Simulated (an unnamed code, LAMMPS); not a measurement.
**How settings change the result for glassy 96GeO2-4K2O (mol %) (81 atoms)**

One fixed geometry of glassy 96GeO2-4K2O (mol %) (81 atoms) is solved on a ladder of settings. A setting counts as converged where the r.m.s. difference of forces stays under 1 % of the r.m.s. force.

Program: the unnamed code. Level of theory: Kohn-Sham DFT, PBE, PAW (set soft_2), plane waves. Results are calculated unless marked as measured.

Report form: the programs' logs are mostly left out.

### 1. The starting structure

The cell holds 81 atoms: 26 Ge, 2 K and 53 O. Its edges and angles: a = 10.886 Å, b = 10.886 Å, c = 10.886 Å, α = 90.0°, β = 90.0°, γ = 90.0°. 81 atoms (26 Ge, 2 K, 53 O) placed at random at 3.63 g/cm³, melted at 4000 K for 10 ps at fixed volume with the Morse and Coulomb pair potential with partial charges (Pedone, Malavasi, Menziani, Cormack and Segre, J. Phys. Chem. B 110, 11780 (2006)). Quenched from 4000 K to 300 K at 20 K/ps and fixed volume, held 10 ps at zero pressure.

Before any run, some limits are plain. The quench rate of 20 K/ps far exceeds what a furnace or splat quench reaches, so expect more defects and frozen-in strain than in a real sample. The network of bonds at the start is that of the classical potential that made the cell, and needn't be the one that DFT or experiment would give. Only the Γ point is sampled in the main run, in a cell whose shortest periodic width is 11 Å.

### 2. How the cell was made

A classical potential makes the cell.

This step: classical MD, Morse and Coulomb pair potential with partial charges (Pedone, Malavasi, Menziani, Cormack and Segre, J. Phys. Chem. B 110, 11780 (2006)) (LAMMPS 22 Jul 2025 - Update 4).

The input, in.lmp:

```
# melt-quench of Ge26K2O53
units metal
atom_style charge
boundary p p p
region box block 0 10.8768 0 10.8768 0 10.8768
create_box 3 box
mass 1 72.6300   # Ge
mass 2 39.0983   # K
mass 3 15.9990   # O
create_atoms 1 random 26 274955 NULL overlap 1.5 maxtry 2000
create_atoms 2 random 2 274962 NULL overlap 1.5 maxtry 2000
create_atoms 3 random 53 274969 NULL overlap 1.5 maxtry 2000
pair_style hybrid/overlay pedone 5.5 coul/long 8.0
pair_coeff * * coul/long
pair_coeff 1 3 pedone 0.158118 2.294230 2.261313 5   # Ge-O
pair_coeff 2 3 pedone 0.011612 2.062605 3.305308 5   # K-O
pair_coeff 3 3 pedone 0.042395 1.379316 3.618701 22   # O-O
set type 1 charge 2.4
set type 2 charge 0.6
set type 3 charge -1.2
kspace_style pppm 1.0e-4
neigh_modify delay 0 every 1 check yes
thermo_style custom step time temp pe press density
thermo_modify norm yes
timestep 0.002
thermo 100
min_style cg
minimize 1e-4 1e-4 200 2000
reset_timestep 0
velocity all create 4000 274956 mom yes dist gaussian
fix lim all nve/limit 0.05
fix lan all langevin 4000 4000 0.2 274957 zero yes
thermo 500
run 1000 post no
# [... 7 lines left out ...]
fix md all nvt temp 4000 300 0.2
run 92500 post no
unfix md
thermo 1666
fix md all npt temp 300 300 0.2 iso 0 0 2
run 5000 post no
unfix md
write_dump all custom glass.dump id type xs ys zs modify sort id
```

Run with:

```
$ lmp -in in.lmp -log none -nocite
```

Hardware: 1 thread of Arm Neoverse V1, shared host.

### 3. Plane-wave single point

The first run fixes the reference, at a cutoff of 420 eV.

The input, input.yaml:

```yaml
crystal:
  lattice:
    - [10.88606, 0.0, 0.0]
    - [0.0, 10.88606, 0.0]
    - [0.0, 0.0, 10.88606]
  atoms:
    - { symbol: Ge, position: [0.33387, 0.32281, 0.52362] }
    - { symbol: Ge, position: [0.64111, 0.44975, 0.67312] }
    - { symbol: Ge, position: [0.33146, 0.63724, 0.52412] }
    - { symbol: Ge, position: [0.43793, 0.65048, 0.80056] }
    - { symbol: Ge, position: [0.06962, 0.68321, 0.36105] }
    - { symbol: Ge, position: [0.79178, 0.77715, 0.45932] }
    - { symbol: Ge, position: [0.63718, 0.53243, 0.38256] }
    - { symbol: Ge, position: [0.03954, 0.22641, 0.54898] }
[... 69 atom lines left out ...]
    - { symbol: O, position: [0.76124, 0.7667, 0.61984] }
    - { symbol: O, position: [0.18915, 0.67902, 0.4679] }
    - { symbol: O, position: [0.41047, 0.23009, 0.62064] }
    - { symbol: O, position: [0.31318, 0.07703, 0.28552] }
kpoints:
  mp_grid: { grid: [1, 1, 1] }
hamiltonian:
  xc: pbe
scf:
  occupations: { method: gaussian, width: 0.05 }
output:
  forces: true
  stress: true
  populations: true
  dos:
    method: { smearing: { sigma: 0.08 } }
    de: 0.1
    projected: { site_lists: { Ge: [Ge], K: [K], O: [O] } }
  eigenvalues: true
  write_density: true
  write_potential: true
  volumetric_format: npy
  elf: true
```

Run with:

```
$ dft run input.yaml --threads 4 --pin off --max-ram 8192MiB --backend cpu --events-out ev --progress --plain --runs-dir out
```

Wall time 32 s (4 threads of Arm Neoverse V1, shared host); peak memory 1.8 GiB.

The program notes that the exchange-correlation potential is rough where the density is thin.

Read from the output:

```yaml
free_energy: -144802.5481 eV
free_energy_per_atom: -1787.6858 eV/atom
scf_cycles: 9
pressure: 6.677 GPa
r_m_s_force_component: 1.181 eV/Å
longest_force: 3.688 eV/Å
fermi_energy: 4.691 eV
spacing_of_highest_filled_and_lowest_empty_level: 0.9435 eV
spilling_of_the_projection: 0.00512
```

The r.m.s. force component of 1.2 eV/Å and the pressure of 6.7 GPa set the scale for the differences below.

### 4. Cutoff 250 eV

A lower cutoff means fewer plane waves; the question is what that does to the forces. It goes from 420 to 250 eV.

Changes to input.yaml since step 3:

```diff
@@ -16,3 +16,3 @@
   stress: true
-  populations: true
+  populations: intrinsic
   dos:
@@ -22,5 +22,3 @@
   eigenvalues: true
-  write_density: true
-  write_potential: true
-  volumetric_format: npy
-  elf: true
+basis:
+  ecutwfc: "250 eV"
```

It took 14 s on 4 threads; peak memory 1.1 GiB.

The program notes that the cutoff lies under the one recommended for these potentials.

Forces differ from the reference by 242 meV/Å r.m.s., 20 % of their size, far over a tolerance of 1 %; the energy by +1739 meV/atom, the pressure by +2.3 GPa and the gap by -0.12 eV. The setting is coarser than the default on purpose.

### 5. Own harder PAW set (930 eV)

Another set of potentials is tried, to see how much of the result hangs on them. Both sets freeze the same number of core electrons. Besides, the cutoff goes from 420 to 930 eV.

This step: Kohn-Sham DFT, PBE, PAW (dft set), plane waves (unnamed code).

input.yaml, the sections that differ from step 4:

```yaml
hamiltonian:
  xc: pbe
  pseudopotentials: { kind: paw, source: dft }
output:
  forces: true
  stress: true
  populations: true
  dos:
    method: { smearing: { sigma: 0.15 } }
    de: 0.1
    projected: { site_lists: { Ge: [Ge], K: [K], O: [O] } }
  eigenvalues: true
# crystal, kpoints, scf: as in step 4
# basis: removed
```

It took 1.8 min on 4 threads; peak memory 5.6 GiB.

Keys that differ from the reference: hamiltonian.pseudopotentials.kind = "paw" and hamiltonian.pseudopotentials.source = "dft".

Forces differ from the reference by 11 meV/Å r.m.s., 0.92 % of their size; the pressure by -0.28 GPa and the gap by +0.0066 eV. It took 1.8 min and 13 cycles; the reference's time can't be set against it, since the two runs asked for unlike analyses.

### 6. Cutoff 600 eV

The basis is enlarged, to see how much basis error the reference still holds. It goes from 420 to 600 eV.

This step: Kohn-Sham DFT, PBE, PAW (set soft_2), plane waves (unnamed code).

Changes to input.yaml since step 5:

```diff
@@ -11,3 +11,2 @@
   xc: pbe
-  pseudopotentials: { kind: paw, source: dft }
 scf:
@@ -23 +22,3 @@
   eigenvalues: true
+basis:
+  ecutwfc: "600 eV"
```

The job ended after 42 s (4 threads; peak memory 2.8 GiB; 2.7 min of CPU time).

Forces differ from the reference by 1.7 meV/Å r.m.s., 0.15 % of their size, well within a tolerance of 1 %; the energy by -4.9 meV/atom and the pressure by -0.030 GPa.

### 7. Functional r2SCAN (500 eV)

The meta-GGA r2SCAN uses the kinetic energy density as well as the density and its gradient. Besides, the cutoff goes from 420 to 500 eV.

This step: Kohn-Sham DFT, r2SCAN, PAW (set soft_2), plane waves (unnamed code).

input.yaml, the sections that differ from step 6:

```yaml
hamiltonian:
  xc: r2scan
output:
  forces: true
  stress: true
  populations: true
  dos:
    method: { smearing: { sigma: 0.08 } }
    de: 0.1
    projected: { site_lists: { Ge: [Ge], K: [K], O: [O] } }
  eigenvalues: true
# crystal, kpoints, scf: as in step 6
# basis: removed
```

Wall time 62 s (4 threads); peak memory 3.5 GiB; 3.9 min of CPU time.

Forces differ from the reference by 155 meV/Å r.m.s., 13 % of their size; the pressure by -5.4 GPa and the gap by +0.51 eV. It took 62 s and 10 cycles; the reference's time can't be set against it, since the two runs asked for unlike analyses.

### 8. Support functions low

The cell is solved in localised support functions.

This step: Kohn-Sham DFT, PBE, PAW (set soft_2), localised support functions (low) (unnamed code).

input.yaml, the sections that differ from step 7:

```yaml
hamiltonian:
  xc: pbe
scf:
  occupations: { method: gaussian, width: 0.05 }
  eigensolver: { kind: { support_functions: { accuracy: low } } }
  max_iter: 150
output:
  forces: true
  stress: true
  populations: true
  dos:
    method: { smearing: { sigma: 0.1 } }
    de: 0.1
    projected: { site_lists: { Ge: [Ge], K: [K], O: [O] } }
  eigenvalues: true
# crystal, kpoints: as in step 7
```

The job ended after 2.6 min (4 threads; peak memory 2.9 GiB; 10 min of CPU time).

The program notes that the band table was not solved further than the SCF left it and it switched symmetry off.

Keys that differ from the reference: support_functions.accuracy = "low" and scf.max_iter = 150.

Forces differ from the reference by 4.3 meV/Å r.m.s., 0.37 % of their size, within a tolerance of 1 %; the energy by -7.9 meV/atom and the pressure by -0.093 GPa. It took 2.6 min and 14 cycles; the reference's time can't be set against it, since the two runs asked for unlike analyses.

### 9. K-mesh 2×2×2

A denser mesh tests the sampling of the Brillouin zone.

This step: Kohn-Sham DFT, PBE, PAW (set soft_2), plane waves (unnamed code).

input.yaml, the sections that differ from step 8:

```yaml
kpoints:
  mp_grid: { grid: [2, 2, 2] }
scf:
  occupations: { method: gaussian, width: 0.05 }
output:
  forces: true
  stress: true
  populations: intrinsic
  dos:
    method: { smearing: { sigma: 0.08 } }
    de: 0.1
    projected: { site_lists: { Ge: [Ge], K: [K], O: [O] } }
  eigenvalues: true
# crystal, hamiltonian: as in step 8
```

It took 4.2 min on 4 threads; peak memory 6.2 GiB; 17 min of CPU time.

The program notes that it cut back its work space to fit the memory limit.

Forces differ from the reference by 11 meV/Å r.m.s., 0.92 % of their size, within a tolerance of 1 %; the energy by -2.7 meV/atom, the pressure by +0.031 GPa and the gap by +0.010 eV. It took 4.2 min and 9 cycles; the reference's time can't be set against it, since the two runs asked for unlike analyses.

### 10. The ladder side by side

Each row is set against the plane-wave reference (Kohn-Sham DFT, PBE, PAW (set soft_2), plane waves; r.m.s. force component 1.18 eV/Å). Energies are set beside the reference only for runs with its functional, potentials and electron count. The program adds a Pulay correction for the finite basis to its stress, so pressure follows the cutoff otherwise than in a code without one. Times are for 4 threads of Arm Neoverse V1, shared host. The reference's time includes ELF and grids, which some other runs skip.

```tsv
run	Δ force, r.m.s. (meV/Å)	share of r.m.s. force (%)	Δ energy (meV/atom)	Δ pressure (GPa)	Δ gap (eV)	cycles	time	host memory (GiB)
reference	-	-	-	-	-	9	32 s	1.8
cutoff 250 eV	242	20.5	1739	2.30	-0.115	10	14 s	1.1
own harder PAW set (930 eV)	10.8	0.915	-	-0.275	0.0066	13	1.8 min	5.6
cutoff 600 eV	1.73	0.146	-4.93	-0.0301	0.0012	10	42 s	2.8
functional r2SCAN (500 eV)	155	13.2	-	-5.45	0.514	10	62 s	3.5
support functions low	4.34	0.368	-7.91	-0.0931	0.001	14	2.6 min	2.9
k-mesh 2×2×2	10.9	0.919	-2.73	0.0309	0.0101	9	4.2 min	6.2
```

### 11. What the reference run shows

With the settings judged, the reference run is read for its physics.

Length of the force by element:

```tsv
element	coordination	atoms	mean length of the force (eV/Å)	spread	least	most
Ge	all	26	2.10	0.803	0.781	3.44
K	all	2	0.312	0.0842	0.227	0.396
O	all	53	1.85	0.698	0.605	3.69
```

Löwdin charges by element (they lack the spilled electrons, 0.044 e an atom on average):

```tsv
element	coordination	atoms	mean charge (e)	spread	least	most
Ge	all	26	1.64	0.0303	1.55	1.69
K	all	2	0.881	0.0016	0.879	0.882
O	all	53	-0.770	0.0252	-0.874	-0.687
```

Density of states as counts of states in windows of 1 eV (from the Fermi level), total and the larger projections:

```tsv
from (eV)	to (eV)	total	O p	Ge p	Ge s	O s
-18	-17	8.3	0.1	1.2	0.1	6.6
-17	-16	2.0	0.0	0.2	0.1	1.6
-16	-14	0.0	0.0	0.0	0.0	0.0
-14	-13	7.2	0.1	0.0	0.0	0.0
-13	-12	5.4	0.4	0.0	0.2	0.1
-12	-11	10.2	5.9	0.4	3.3	0.5
-11	-10	10.1	5.9	0.6	2.8	0.6
-10	-9	12.6	7.7	1.2	2.7	0.8
-9	-8	14.0	9.1	1.8	2.2	0.8
-8	-7	24.3	17.9	5.4	0.4	0.2
-7	-6	29.1	21.7	6.6	0.2	0.2
-6	-5	11.1	8.9	1.4	0.1	0.5
-5	-4	49.0	42.0	4.0	0.3	1.9
-4	-3	73.6	68.7	2.3	0.3	1.1
-3	-2	65.6	63.3	1.0	0.1	0.4
-2	-1	13.7	13.3	0.2	0.0	0.1
-1	0	4.0	3.7	0.1	0.0	0.0
0	1	2.0	0.2	0.1	1.0	0.5
1	2	2.0	0.4	0.3	0.9	0.4
2	3	12.0	2.3	2.0	5.2	2.2
3	4	11.0	2.2	2.5	4.2	1.7
4	5	14.5	2.6	4.1	3.8	1.8
```

The curve was stored every 0.100 eV, coarse against its broadening of 0.08 eV, so these counts are rough.

Between -26 and -18 eV lie 322 more states.

The stored curve holds about 663 of the 700 electrons; the rest, give or take the few that broadening carries across the Fermi level, lie in deeper levels below its range.

The levels nearest the highest filled one (over half full), pooled over k-points and spins:

```tsv
level less the highest filled one (eV)	occupation
-1.20	2
-1.05	2
-0.887	2
-0.797	2
-0.276	2
0	2
0.944	0
2.18	0
2.63	0
2.69	0
2.92	0
3.14	0
```

Electrostatic potential energy in the ac plane at fractional y = 0.532, with atoms of Ge and K and O within 0.2 Å of it. With pseudopotentials it is smooth inside the atoms' cores, unlike the true potential.

Ten even steps from '0' (-33 eV) to '9' (10 eV), each cell a mean:
```
9986457899999999999988778999999
9873114789999999999999999999999
9863114788999999999999999999999
6213456888999888899999999999999
2002788999998884127999999998888
5226999999998871003888999998888
9899999999999985126667886688888
9999999999999999887556886699999
9999999999999999987667899999999
9999999998789999998888999999999
9999999984258999985589999999999
9999999986468999973379999999999
9999999998889999986557899999999
9999999999999999862112689999999
9999999999999999850000489999999
9646999999999999862001689999999
6000799999999997324446899999999
7101677877898883002788999999999
9766434621488885115999999999999
9986324643699888889998888999999
9987656889999999999975446899999
9998778999999999999851003789999
9996248999999999999840002689999
9996248999999999999873125899999
```
Columns run along a (10.9 Å; values clipped at the 3rd and 97th percentile), rows up along c (10.9 Å). Atoms in or near the plane, at fractional coordinates: Ge at (0.64, 0.38), K at (0.72, 0.07), O at (0.06, 0.80), O at (0.53, 0.76), O at (0.54, 0.25), O at (0.07, 0.29).

Valence density in the ac plane at fractional y = 0.532, with atoms of Ge and K and O within 0.2 Å of it. It is the smooth field of the valence electrons, not physical close to the nuclei.

Values in e/Å³, 13 rows by 16 columns, each cell a mean:
```
 0  0  1  0  0  0  0  0  0  0  0  0  0  0  0  0
 1  1  2  0  1  0  0  0  0  0  0  0  0  0  0  0
 4  4  0  0  0  0  0  1  4  2  0  0  0  0  0  0
 1  1  0  0  0  0  0  1  3  2  0  0  1  1  0  0
 0  0  0  0  0  0  0  0  0  0  0  0  1  0  0  0
 0  0  0  0  1  2  0  0  0  1  1  0  0  0  0  0
 0  0  0  0  0  1  0  0  0  1  1  0  0  0  0  0
 0  0  0  0  0  0  0  0  0  3 14  1  0  0  0  0
 1  3  0  0  0  0  0  0  1  2  8  1  0  0  0  0
 2  4  1  0  1  1  0  1  4  3  0  0  0  0  0  0
 0  0  1  1  2  1  0  0  1  1  0  0  0  0  0  0
 0  0  1  0  0  0  0  0  0  0  1  3  2  0  0  0
 0  1  2  1  0  0  0  0  0  0  1  3  2  0  0  0
```
Columns run along a (10.9 Å), rows up along c (10.9 Å). Atoms in or near the plane, at fractional coordinates: Ge at (0.64, 0.38), K at (0.72, 0.07), O at (0.06, 0.80), O at (0.53, 0.76), O at (0.54, 0.25), O at (0.07, 0.29).

Mean Löwdin charges: Ge +1.64, K +0.88, O -0.77 e (they miss 0.51 % of the electrons, so they add up to more than the cell's charge). The largest share in the top eV of filled states is O p (96 % of the projected weight), and in the lowest eV of empty states Ge s (52 % of the projected weight).

[end of part 1 of 2]

[Logs are printed without paths, hosts, clocks, repeated set-up lines and the standing remarks that a program may print on its own settings, such as how far it seeks lower states.]

[Hosts, paths, dates, database ids (printed as entryN), source tags and the programs' standing remarks are cut or masked in the printed files.]
